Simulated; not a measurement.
Some values are withheld and marked by numbers in brackets.

```json
{"subject": "Angle-resolved view of monolayer BaHI", "lattice_ang": [[4.828, 0.0, 0.0], [0.0, 4.828, 0.0], [0.0, 0.0, 20.0349]], "atoms": [["I", 0.5, 0.0, 0.6177], ["Ba", 0.0, 0.5, 0.5572], ["H", 0.5, 0.5, 0.5], ["H", 0.0, 0.0, 0.5], ["Ba", 0.5, 0.0, 0.4428], ["I", 0.0, 0.5, 0.3823]], "method": "DFT, LDA, plane-wave PAW, default files, scalar-relativistic", "program": "unnamed code", "settings_of_one_run": "cutoff 420 eV, 6×6×1 k-mesh, Fermi-Dirac occupations, smearing width 0.02 eV, photon energies (21.2, 40.8, 900, 1486.7, 9251.7) eV, gaussian fwhm 0.1 eV, lorentzian fwhm at zero 0.05 eV, sample temperature 20 K, light unpolarised, analyser angle 54.7 deg from the beam (unpolarised) or the polarisation (linear), emission gaussian fwhm 0.3 eV, emission angle 45 deg from the normal, DOS method Gaussian, spectral half width 0.2 eV, supercell matrix ([1, 0, 0], [0, 1, 0], [0, 0, 1]), primitive lattice ([4.828, 0.0, 0.0], [0.0, 4.828, 0.0], [0.0, 0.0, 20.03488]) Å, paw", "cost": "7 runs, 2.8 min in all on 2 threads of Arm Neoverse V2, shared host (the runs of this entry)", "notes": "The program’s warnings: gradients without spin orbit and xc potential rough in thin density. Spin–orbit coupling is left out, which matters for the heavy atoms here. The affinity uses the Kohn–Sham gap, which is too small, so the true affinity is lower and the true ionisation potential usually higher.", "results": {"ionisation_potential": "[2]", "electron_affinity_kohn_sham": "[1]"}}
```

Fill in the bracketed values.

[1] electron affinity (Kohn–Sham) (BaHI): 2.40 eV. The valence top of monolayer BaHI lies 5.57 eV below the vacuum and the lowest empty level 2.40 eV.
[2] ionisation potential (BaHI): 5.57 eV. The valence top of monolayer BaHI lies 5.57 eV below the vacuum and the lowest empty level 2.40 eV.

[Logs are printed without paths, hosts, clocks, repeated set-up lines and the standing remarks that a program may print on its own settings, such as how far it seeks lower states.]

[Hosts, paths, dates, database ids (printed as entryN), source tags and the programs' standing remarks are cut or masked in the printed files.]

[Maps of the electrostatic potential energy from the program leave out the sawtooth potential of an applied field or a dipole correction, so their vacuum need not be flat; work functions include it.]
